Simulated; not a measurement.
# H_i (antibonding, by As) (+1) in a 24-atom cell of As2Ir (P2_1/c)

Wanted: the geometry of H_i (antibonding, by As) at charge +1 in As2Ir (P2_1/c), and the states that it brings. We take a cell of 24 host atoms with 1 H put in.

Program: an electronic-structure code. Level of theory: plane-wave PAW DFT, PBEsol; relaxation and single points of a defect supercell at fixed charge in a uniform background. Results are calculated unless marked as measured.

## Step 1: Set-up

The cell holds 25 atoms: 16 As, 8 Ir and 1 H. Cell: a = 8.659 Å, b = 6.735 Å, c = 8.581 Å, α = 67.6°, β = 72.6°, γ = 66.4°. It derives from As2Ir (space group P2_1/c). Nearest the centre at fractional (0.329, 0.240, 0.380): H25 at 0.00 Å, As13 at 1.51 Å, As11 at 1.95 Å, Ir19 at 1.96 Å, As3 at 2.41 Å, As7 at 2.64 Å, Ir24 at 2.76 Å, Ir22 at 2.86 Å. The cell carries charge +1.

The host's dielectric constants go in as inputs: principal values (18.99, 19.56, 22.36) for the electrons alone, principal values (26.64, 26.93, 29.56) with the ions, computed on the host (DFPT, PBEsol).

The cell's shortest repeat is 6.7 Å.

## Step 2: Geometry, PBEsol

Each atom starts 0.05 Å or so off its site in a random direction. Forces are taken at one point at (¼, ¼, ¼). The cell holds 1 electron fewer than the neutral one, with a uniform background that keeps it neutral on the whole.

File qp1.relax/input.yaml:

```yaml
crystal:
  lattice:
    - [-2.40789204, 6.07657156, 5.6798892]
    - [3.65017187, 0.0, 5.6602695]
    - [6.05806391, 6.07657156, -0.0196197]
  atoms:
    - { symbol: As, position: [0.29715873, 0.57876461, 0.57552255] }
    - { symbol: As, position: [0.79715873, 0.0787646, 0.07552255] }
    - { symbol: As, position: [0.07552255, 0.54855412, 0.29715873] }
    - { symbol: As, position: [0.57552255, 0.04855412, 0.79715873] }
    - { symbol: As, position: [0.20284127, 0.9212354, 0.92447745] }
    - { symbol: As, position: [0.70284127, 0.4212354, 0.42447745] }
    - { symbol: As, position: [0.42447745, 0.95144588, 0.20284127] }
    - { symbol: As, position: [0.92447745, 0.45144588, 0.70284127] }
    - { symbol: As, position: [0.10886935, 0.07694027, 0.26130427] }
    - { symbol: As, position: [0.60886935, 0.57694027, 0.76130427] }
    - { symbol: As, position: [0.26130427, 0.05288612, 0.60886935] }
    - { symbol: As, position: [0.76130427, 0.55288612, 0.10886935] }
    - { symbol: As, position: [0.39113065, 0.42305973, 0.23869573] }
    - { symbol: As, position: [0.89113065, 0.92305973, 0.73869573] }
    - { symbol: As, position: [0.23869573, 0.44711388, 0.89113065] }
    - { symbol: As, position: [0.73869573, 0.94711388, 0.39113065] }
    - { symbol: Ir, position: [0.01031504, 0.78287588, 0.48981314] }
    - { symbol: Ir, position: [0.51031504, 0.28287588, 0.98981314] }
    - { symbol: Ir, position: [0.48981314, 0.21699594, 0.51031504] }
    - { symbol: Ir, position: [0.98981314, 0.71699594, 0.01031504] }
    - { symbol: Ir, position: [0.48968496, 0.71712412, 0.01018686] }
    - { symbol: Ir, position: [0.98968496, 0.21712412, 0.51018686] }
    - { symbol: Ir, position: [0.01018686, 0.28300406, 0.98968496] }
    - { symbol: Ir, position: [0.51018686, 0.78300406, 0.48968496] }
  supercell: [1, 1, 1]
  defects:
    - { interstitial: { symbol: H, position: [0.32942, 0.240022, 0.380176] } }
total_charge: 1
basis:
  ecutwfc: 420
  xc_grid: 2
hamiltonian:
  xc: pbesol
  pseudopotentials: { kind: paw, paw: { folder: soft_1 }, xc_functional: pbe }
kpoints:
  mp_grid: { grid: [1, 1, 1], shift: [0.25, 0.25, 0.25] }
scf:
  occupations: { method: fixed }
  max_iter: 60
output:
  forces: true
  charged_corrections:
    epsilon: [[19.36, 0.0, -0.27], [0.0, 22.36, 0.0], [-0.27, 0.0, 19.19]]
    static_epsilon: [[26.76, 0.0, -0.14], [0.0, 29.56, 0.0], [-0.14, 0.0, 26.81]]
relax:
  f_tol: 0.02
  max_steps: 80
  random_displacement: { amplitude: 0.05, seed: 1623 }
checkpoint:
  write: "../qp1.relax.run"
  compress: false
  write_wavefunctions: true
  write_every: 100000
```

On the command line:

```
$ dft run input.yaml --threads 8 --pin off --max-ram 15073MiB --backend cpu --events-out ev --progress --plain --runs-dir out
```

Numbers of over 12 decimals in the logs are rounded to 6 here.

The log of the run:

```text
[... repeated set-up lines and file paths are left out, and long positions are rounded to six places ...]
Engine: dft, aarch64-unknown-linux-gnu
Pseudopotentials: kind: paw
Pseudopotential: As, paw, valence charge 15, recommended cutoff 420 eV (normal), soft_1/As.paw
Pseudopotential: Ir, paw, valence charge 17, recommended cutoff 420 eV (normal), soft_1/Ir.paw
Pseudopotential: H, paw, valence charge 1, recommended cutoff 420 eV (normal), soft_1/H.paw
Functional definition: PBEsol
  exchange = pbesol_x
  correlation = pbesol_c
Crystal: 25 atoms, lattice volume = 417.605 Å³
Basis set: ecut = 420 eV, 8179 PW (Γ), exchange–correlation on 120×96×120 points (8 copies of the dense FFT grid, shifted against one another)
Bands: 226, of which v1, the nominal top of the filled ones, is band 188 counted from 1 (187 counted from 0)
Symmetry: 1 space group operations
k-points: 1
Non-local potential: As, projectors of the file, l = 0: 2, l = 1: 2, l = 2: 3, l = 3: 1
Non-local potential: Ir, projectors of the file, l = 0: 3, l = 1: 2, l = 2: 2, l = 3: 1
Non-local potential: H, projectors of the file, l = 0: 2, l = 1: 1
PAW form: soft (Blöchl's): semilocal exchange-correlation on the pseudo side does not see the compensation charge
PAW frozen core: As, regenerated for the run's functional, and the local potential with it (the file was generated under x = pbe(κ = 0.804, μ = 0.219515), c = pbe(β = 0.066725))
PAW frozen core: Ir, regenerated for the run's functional, and the local potential with it (the file was generated under x = pbe(κ = 0.804, μ = 0.219515), c = pbe(β = 0.066725))
PAW one-centre angular grid: As, 590 points (default); XC on 64 Gauss nodes
PAW one-centre angular grid: Ir, 590 points (default); XC on 64 Gauss nodes
PAW one-centre angular grid: H, 110 points (default); XC on 64 Gauss nodes
Initial density: superposition of atomic densities (chi_scale 0.1, normalization cell, long waves kept (reshape's long-wave potential 0.00 eV rms))
Initial wavefunctions: pseudopotential atomic-orbital guess
Functional: x = pbesol(κ = 0.804, μ = 0.123457), c = pbesol(β = 0.046)
SCF iter   1: F=—  HF=-171455.282405 eV  |F-HF|=—  |Δ(HF+E_count)|=         —  Δρ=4.56e-2  dr2=1.00e1  ethr=3.10e-3  ⟨swp⟩=5.0  Hψ=632  notcnv=0  defer=36
preconditioner: auto → Resta (q_TF=auto, 2.681 Å⁻¹)  ε∞=6.7  [insulator: Δε(μ)=1.106 eV  Ē_g=9.407 eV  n_scr=138 (ndim 8)  ℏωp=22.4 eV  f_vac=0.000  ε∞_Penn≈6.7]
SCF iter   2: F=—  HF=-171453.458637 eV  |F-HF|=—  |Δ(HF+E_count)|=    1.82e0  Δρ=2.72e-2  dr2=2.17e0  ethr=2.67e-3  ⟨swp⟩=2.0  Hψ=255  notcnv=0  defer=34
SCF iter   3: F=—  HF=-171452.961088 eV  |F-HF|=—  |Δ(HF+E_count)|=   4.98e-1  Δρ=1.02e-2  dr2=6.55e-1  ethr=5.76e-4  ⟨swp⟩=2.0  Hψ=251  notcnv=0  defer=35
SCF iter   4: F=—  HF=-171452.820970 eV  |F-HF|=—  |Δ(HF+E_count)|=   1.40e-1  Δρ=2.56e-3  dr2=3.94e-2  ethr=1.74e-4  ⟨swp⟩=2.0  Hψ=274  notcnv=0  defer=36
SCF iter   5: F=—  HF=-171452.818767 eV  |F-HF|=—  |Δ(HF+E_count)|=   2.20e-3  Δρ=1.60e-3  dr2=1.67e-2  ethr=1.05e-5  ⟨swp⟩=3.0  Hψ=380  notcnv=0  defer=36
SCF iter   6: F=—  HF=-171452.818672 eV  |F-HF|=—  |Δ(HF+E_count)|=   9.53e-5  Δρ=5.13e-4  dr2=1.36e-3  ethr=4.45e-6  ⟨swp⟩=2.0  Hψ=256  notcnv=0  defer=36
SCF iter   7: F=—  HF=-171452.818200 eV  |F-HF|=—  |Δ(HF+E_count)|=   4.72e-4  Δρ=1.81e-4  dr2=1.60e-4  ethr=3.61e-7  ⟨swp⟩=2.0  Hψ=306  notcnv=0  defer=31
SCF iter   8: F=—  HF=-171452.818248 eV  |F-HF|=—  |Δ(HF+E_count)|=   4.81e-5  Δρ=9.45e-5  dr2=6.92e-5  ethr=4.26e-8  ⟨swp⟩=2.0  Hψ=351  notcnv=0  defer=31
SCF iter   9: F=-171452.818242 eV  HF=-171452.818245 eV  |F-HF|=3.65e-6  |Δ(HF+E_count)|=   2.53e-6  Δρ=3.66e-5  dr2=6.98e-6  ethr=2.66e-9  ⟨swp⟩=3.0  Hψ=800  notcnv=0
SCF 1 converged in 9 iterations: F = -171452.818242 eV  dr2 = 6.98e-6
  greatest PAW one-centre occupation: 1.000 electrons in one spin orbital (limit 2), on the Ir atom at site 23 (counted from 0), in its partial waves of l = 0
relax step   1: F+E_penalty+E_count = -171452.81824155 eV  Δ(F+E_penalty+E_count) = +0.000e0 eV  max|allowed force component| = 1.932e0 eV/Å  Δτ_max = 0.0000 Å  (9 SCF iters, dr2 threshold 1.00e-5 eV, accepted)
[... the SCF cycles and remarks between the steps are left out from here to the last step ...]
relax step   2: F+E_penalty+E_count = -171453.28023197 eV  Δ(F+E_penalty+E_count) = -4.620e-1 eV  max|allowed force component| = 1.583e0 eV/Å  Δτ_max = 0.1764 Å  (7 SCF iters, dr2 threshold 1.00e-4 eV, accepted)
relax step   3: F+E_penalty+E_count = -171453.90275966 eV  Δ(F+E_penalty+E_count) = -6.225e-1 eV  max|allowed force component| = 7.082e-1 eV/Å  Δτ_max = 0.1866 Å  (6 SCF iters, dr2 threshold 1.00e-4 eV, accepted)
relax step   4: F+E_penalty+E_count = -171453.95721631 eV  Δ(F+E_penalty+E_count) = -5.446e-2 eV  max|allowed force component| = 2.153e-1 eV/Å  Δτ_max = 0.0601 Å  (5 SCF iters, dr2 threshold 1.00e-4 eV, accepted)
relax step   5: F+E_penalty+E_count = -171453.96742871 eV  Δ(F+E_penalty+E_count) = -1.021e-2 eV  max|allowed force component| = 8.978e-2 eV/Å  Δτ_max = 0.0645 Å  (5 SCF iters, dr2 threshold 4.29e-6 eV, accepted)
relax step   6: F+E_penalty+E_count = -171453.98920639 eV  Δ(F+E_penalty+E_count) = -2.178e-2 eV  max|allowed force component| = 2.024e-1 eV/Å  Δτ_max = 0.1975 Å  (7 SCF iters, dr2 threshold 7.45e-7 eV, accepted)
relax step   7: F+E_penalty+E_count = -171454.02564634 eV  Δ(F+E_penalty+E_count) = -3.644e-2 eV  max|allowed force component| = 2.105e-1 eV/Å  Δτ_max = 0.1951 Å  (6 SCF iters, dr2 threshold 7.12e-6 eV, accepted)
relax step   8: F+E_penalty+E_count = -171454.06680033 eV  Δ(F+E_penalty+E_count) = -4.115e-2 eV  max|allowed force component| = 1.572e-1 eV/Å  Δτ_max = 0.1933 Å  (5 SCF iters, dr2 threshold 4.43e-5 eV, accepted)
relax step   9: F+E_penalty+E_count = -171454.09512712 eV  Δ(F+E_penalty+E_count) = -2.833e-2 eV  max|allowed force component| = 9.428e-2 eV/Å  Δτ_max = 0.1946 Å  (6 SCF iters, dr2 threshold 1.38e-5 eV, accepted)
relax step  10: F+E_penalty+E_count = -171454.10314878 eV  Δ(F+E_penalty+E_count) = -8.022e-3 eV  max|allowed force component| = 1.756e-1 eV/Å  Δτ_max = 0.1937 Å  (7 SCF iters, dr2 threshold 3.20e-6 eV, accepted)
relax step  11: F+E_penalty+E_count = -171454.04920707 eV  Δ(F+E_penalty+E_count) = +5.394e-2 eV  max|allowed force component| = 6.028e-1 eV/Å  Δτ_max = 0.2000 Å  (6 SCF iters, dr2 threshold 1.11e-5 eV, rejected (line search))
relax step  12: F+E_penalty+E_count = -171454.10721005 eV  Δ(F+E_penalty+E_count) = -4.061e-3 eV  max|allowed force component| = 1.091e-1 eV/Å  Δτ_max = 0.0705 Å  (9 SCF iters, accepted)
relax step  13: F+E_penalty+E_count = -171454.10774775 eV  Δ(F+E_penalty+E_count) = -5.377e-4 eV  max|allowed force component| = 7.597e-2 eV/Å  Δτ_max = 0.0559 Å  (5 SCF iters, dr2 threshold 4.59e-6 eV, accepted)
relax step  14: F+E_penalty+E_count = -171454.10911493 eV  Δ(F+E_penalty+E_count) = -1.367e-3 eV  max|allowed force component| = 8.864e-3 eV/Å  Δτ_max = 0.0333 Å  (4 SCF iters, dr2 threshold 2.23e-6 eV, accepted)
iter 1 solved again at ethr=3.91e-10 eV; its pass at ethr=3.10e-3 eV (dr2=1.47e-6 eV) is discarded
SCF iter   1: F=—  HF=-171454.109113 eV  |F-HF|=—  |Δ(HF+E_count)|=         —  Δρ=2.04e-5  dr2=1.47e-6  ethr=3.91e-10  ⟨swp⟩=1.0  Hψ=590  notcnv=0  defer=32
SCF iter   2: F=—  HF=-171454.109116 eV  |F-HF|=—  |Δ(HF+E_count)|=   2.87e-6  Δρ=1.16e-5  dr2=4.49e-7  ethr=3.91e-10  ⟨swp⟩=2.0  Hψ=248  notcnv=0  defer=32
SCF iter   3: F=—  HF=-171454.109116 eV  |F-HF|=—  |Δ(HF+E_count)|=   2.08e-8  Δρ=6.29e-6  dr2=1.75e-7  ethr=1.19e-10  ⟨swp⟩=2.0  Hψ=254  notcnv=0  defer=32
SCF iter   4: F=-171454.109116 eV  HF=-171454.109116 eV  |F-HF|=6.49e-9  |Δ(HF+E_count)|=   1.14e-8  Δρ=1.39e-6  dr2=1.10e-8  ethr=2.66e-11  ⟨swp⟩=4.0  Hψ=735  notcnv=0
SCF 15 converged in 4 iterations: F = -171454.109116 eV  dr2 = 1.10e-8
relax step  15: F+E_penalty+E_count = -171454.10911559 eV  Δ(F+E_penalty+E_count) = -6.551e-7 eV  max|allowed force component| = 8.818e-3 eV/Å  Δτ_max = 0.0000 Å  (4 SCF iters, accepted)
NSCF: frozen V_eff on 1 k-points
the band table was solved once a step of the walk had ended and its energy, with any forces and stress, was formed, with the checks that follow a solve (862 applications of the Hamiltonian). They found nothing against the state; [...]
SCF converged after 4 iterations
Free energy (F): -171454.109116 eV
Harris-Foulkes:  -171454.109116 eV  (|F-HF|=6.49e-9)
Internal energy: -171454.109116 eV  (E = F + TS)
E sigma→0 (E₀):  -171454.109116 eV
Fermi energy:    14.593936 eV
--- Per-component energies (eV) ---
  E_band       = -4711.209715
  E_kinetic    = 5896.345012
  E_local      = -40121.588205  (includes V_loc(G=0)·N_el)
  E_nonlocal   = -4716.109916
  E_hartree    = 20788.505055
  E_xc         = -2962.002091
  E_vxc        = -3244.890766  (∫ρ·V_xc dr)
  E_paw        = -104593.904753  (= ΣΔE_a)
  E_vpaw       = -4101.981941  (= ΣTr[D̂ρ^β])
  E_aug_tail   = 0.001876  (compensation charges beyond the density's cutoff)
  E_ewald      = -45762.941760
  E_core_change = 17.585668  (= ΣΔE_core)
  E_smearing   = -0.000000  (= −TS)
  E_closure    = -0.000000  (closes the sum)
  E_deformation_potential = 21.446902  (in the stress; not in F)
  Σ components = -171454.109116   (vs F -171454.109116, Δ=0.00e0)
--- Forces (eV/Å), atoms counted from 1 ---
  atom   1  As    -0.00352517     0.00595494     0.00583236
  atom   2  As    -0.00222196     0.00362948     0.00043518
  atom   3  As    -0.00098955    -0.00108636     0.00307490
  atom   4  As     0.00063029    -0.00526828     0.00383259
  atom   5  As     0.00198870     0.00072270    -0.00083519
  atom   6  As     0.00215984    -0.00674137    -0.00611655
  atom   7  As    -0.00881575    -0.00437268    -0.00715611
  atom   8  As     0.00108132     0.00228145    -0.00163792
  atom   9  As    -0.00099430    -0.00100335    -0.00148074
  atom  10  As    -0.00167140    -0.00266920    -0.00345755
  atom  11  As     0.00316961     0.00445346     0.00263277
  atom  12  As     0.00049998     0.00124946     0.00077893
  atom  13  As     0.00484016     0.00361014     0.00443960
  atom  14  As     0.00248872     0.00261752     0.00100996
  atom  15  As    -0.00260525    -0.00288955     0.00062920
  atom  16  As     0.00150989     0.00056696     0.00517200
  atom  17  Ir    -0.00344290    -0.00009325    -0.00045623
  atom  18  Ir    -0.00202099    -0.00452336     0.00436495
  atom  19  Ir    -0.00024546     0.00817007    -0.00511377
  atom  20  Ir    -0.00330736    -0.00098181    -0.00114576
  atom  21  Ir     0.00248857     0.00000625    -0.00256069
  atom  22  Ir     0.00283402    -0.00419377    -0.00240394
  atom  23  Ir     0.00120408     0.00211545     0.00234786
  atom  24  Ir     0.00680837     0.00064522    -0.00003443
  atom  25  H     -0.00181459    -0.00221880    -0.00217376
  max |Σ_I F_I| component: 4.89e-5 eV/Å
--- Charged-cell corrections in eV (Makov–Payne, q = +1.000 e, ε = [[26.760, 0.000, -0.140], [0.000, 29.560, 0.000], [-0.140, 0.000, 26.810]]) ---
  F (periodic)     = -171454.109116  (uncorrected; the corrections below are reported, never added to it)
  E_corr1          = +0.098710  (monopole, q²α_M/2ε̄L, of the cell on which ε is isotropic)
  F Makov-Payne    = -171454.010405  (F + E_corr1; no measured alignment; for a localised charge, not one spread in a band: unchecked)
  no potential alignment in this run, which stands beside a crystal: run the host's input off dft write-host-input, and read the two finished runs by dft place-levels (neither reads a slab, a wire or a sheet, whose cell leaves a vacuum)
--- Band table (eV) ---
  k-point 0: bands = ["-77.6426", "-77.5537", "-77.4579", "-77.4167", [... 218 left out ...] "22.1047", "22.2420", "22.3258", "22.3758"]
--- Relaxed structure (15 steps of the walk, 14 accepted, 0 SCFs on fresh bases) ---
  F+E_penalty+E_count = -171454.10911559 eV   max|allowed force component| = 8.818e-3 eV/Å
  atoms:
    - { symbol: As, position: [0.291450, 0.589548, 0.577985] }
    - { symbol: As, position: [0.791027, 0.091265, 0.076883] }
    - { symbol: As, position: [0.066504, 0.556794, 0.300208] }
    - { symbol: As, position: [0.569890, 0.059166, 0.797617] }
    - { symbol: As, position: [0.196071, 0.918035, 0.930466] }
    - { symbol: As, position: [0.699460, 0.417087, 0.423541] }
    - { symbol: As, position: [0.418742, 0.953093, 0.199922] }
    - { symbol: As, position: [0.920640, 0.451121, 0.705572] }
    - { symbol: As, position: [0.105430, 0.088297, 0.262124] }
    - { symbol: As, position: [0.606598, 0.586952, 0.760731] }
    - { symbol: As, position: [0.249101, 0.061652, 0.620035] }
    - { symbol: As, position: [0.754297, 0.565030, 0.109669] }
    - { symbol: As, position: [0.378584, 0.434151, 0.236028] }
    - { symbol: As, position: [0.883853, 0.920565, 0.741974] }
    - { symbol: As, position: [0.234186, 0.445088, 0.892860] }
    - { symbol: As, position: [0.742934, 0.937482, 0.391198] }
    - { symbol: Ir, position: [0.007688, 0.787106, 0.492628] }
    - { symbol: Ir, position: [0.504657, 0.290473, 0.990867] }
    - { symbol: Ir, position: [0.481675, 0.221803, 0.512317] }
    - { symbol: Ir, position: [0.981260, 0.724011, 0.014359] }
    - { symbol: Ir, position: [0.484496, 0.722258, 0.009218] }
    - { symbol: Ir, position: [0.984266, 0.219146, 0.512428] }
    - { symbol: Ir, position: [0.007227, 0.285229, 0.990334] }
    - { symbol: Ir, position: [0.506970, 0.786016, 0.487803] }
    - { symbol: H, position: [0.460075, 0.097341, 0.380401] }
```

The job ended after 34 s (8 threads of Arm Neoverse V2, shared host; peak memory 0.93 GiB).

Relaxation path:

| step | energy less that of the first step (eV) | largest force component (eV/Å) |
| --- | --- | --- |
| 1 | 0.0000 | 1.9322 |
| 2 | -0.4620 | 1.5830 |
| 3 | -1.0845 | 0.7082 |
| 4 | -1.1390 | 0.2153 |
| 5 | -1.1492 | 0.0898 |
| 6 | -1.1710 | 0.2024 |
| 7 | -1.2074 | 0.2105 |
| 8 | -1.2486 | 0.1572 |
| 9 | -1.2769 | 0.0943 |
| 10 | -1.2849 | 0.1756 |
| 11 | -1.2310 | 0.6028 |
| 12 | -1.2890 | 0.1091 |
| 13 | -1.2895 | 0.0760 |
| 14 | -1.2909 | 0.0089 |
| 15 | -1.2909 | 0.0088 |

Relaxation step 11 was tried and not accepted.

The atoms that moved most (Å, from the sites as typed, ahead of the random displacement, the mean shift of all atoms taken out):

| atom | dx | dy | dz | length |
| --- | --- | --- | --- | --- |
| H25 | -0.839 | 0.787 | -0.058 | 1.151 |
| As11 | 0.124 | -0.015 | -0.012 | 0.126 |
| As13 | 0.050 | -0.101 | -0.001 | 0.113 |
| As2 | 0.064 | -0.037 | 0.044 | 0.086 |
| As12 | 0.061 | -0.046 | 0.037 | 0.085 |
| As3 | 0.066 | -0.045 | 0.003 | 0.079 |
| As1 | 0.063 | -0.028 | 0.036 | 0.078 |
| As9 | 0.050 | -0.024 | 0.052 | 0.076 |

Final coordinates:

```xyz
25
Lattice="-2.4079 6.0766 5.6799 3.6502 0.0000 5.6603 6.0581 6.0766 -0.0196" Properties=species:S:1:pos:R:3 pbc="T T T"
As    4.9516    5.2832    4.9811
As   -1.1058    5.2739    5.0080
As    3.6909    2.2284    3.5235
As    3.6758    8.3098    3.5562
As    8.5157    6.8455    6.2917
As    2.4041    6.8240    6.3254
As    3.6818    3.7594    7.7692
As    3.7043    9.8818    7.7688
As    1.6564    2.2335    1.0935
As    5.2904    8.3087    6.7528
As    3.3814    5.2814    1.7517
As    0.9106    5.2500    7.4804
As    2.1030    3.7347    4.6031
As    5.7269    9.8795   10.2163
As    6.4698    6.8486    3.8320
As    4.0030    6.8916    9.5185
Ir    5.8389    3.0402    4.4892
Ir    5.8479    9.0877    4.4911
Ir    2.7534    6.0401    3.9813
Ir    0.3670    6.0500    9.6713
Ir    1.5256    3.0001    6.8399
Ir    1.5342    9.0948    6.8209
Ir    7.0232    6.0617    1.6361
Ir    4.6035    6.0448    7.3190
H     1.5520    5.1072    3.1567
```

The largest force component ends at 0.0088 eV/Å, within the tolerance of 0.02 eV/Å. The energy fell by 1.29 eV, counted from the randomly displaced start.

Neighbours of H25 at the end:

| atom | distance (Å) |
| --- | --- |
| Ir19 | 1.730 |
| Ir24 | 1.866 |
| As13 | 2.069 |
| As16 | 2.262 |
| As7 | 2.286 |
| As11 | 2.313 |
| Ir18 | 3.055 |
| As2 | 3.243 |

[end of part 1 of 2]

[Logs are printed without paths, hosts, clocks, repeated set-up lines and the standing remarks that a program may print on its own settings, such as how far it seeks lower states.]

[Hosts, paths, dates, database ids (printed as entryN), source tags and the programs' standing remarks are cut or masked in the printed files.]

[A defect's name tells the site on which it was built; relaxed atoms can leave that site.]

[For some hosts the program warned that the k-mesh of the response run may be too coarse for force constants and the static dielectric constant; such warnings are not shown here.]
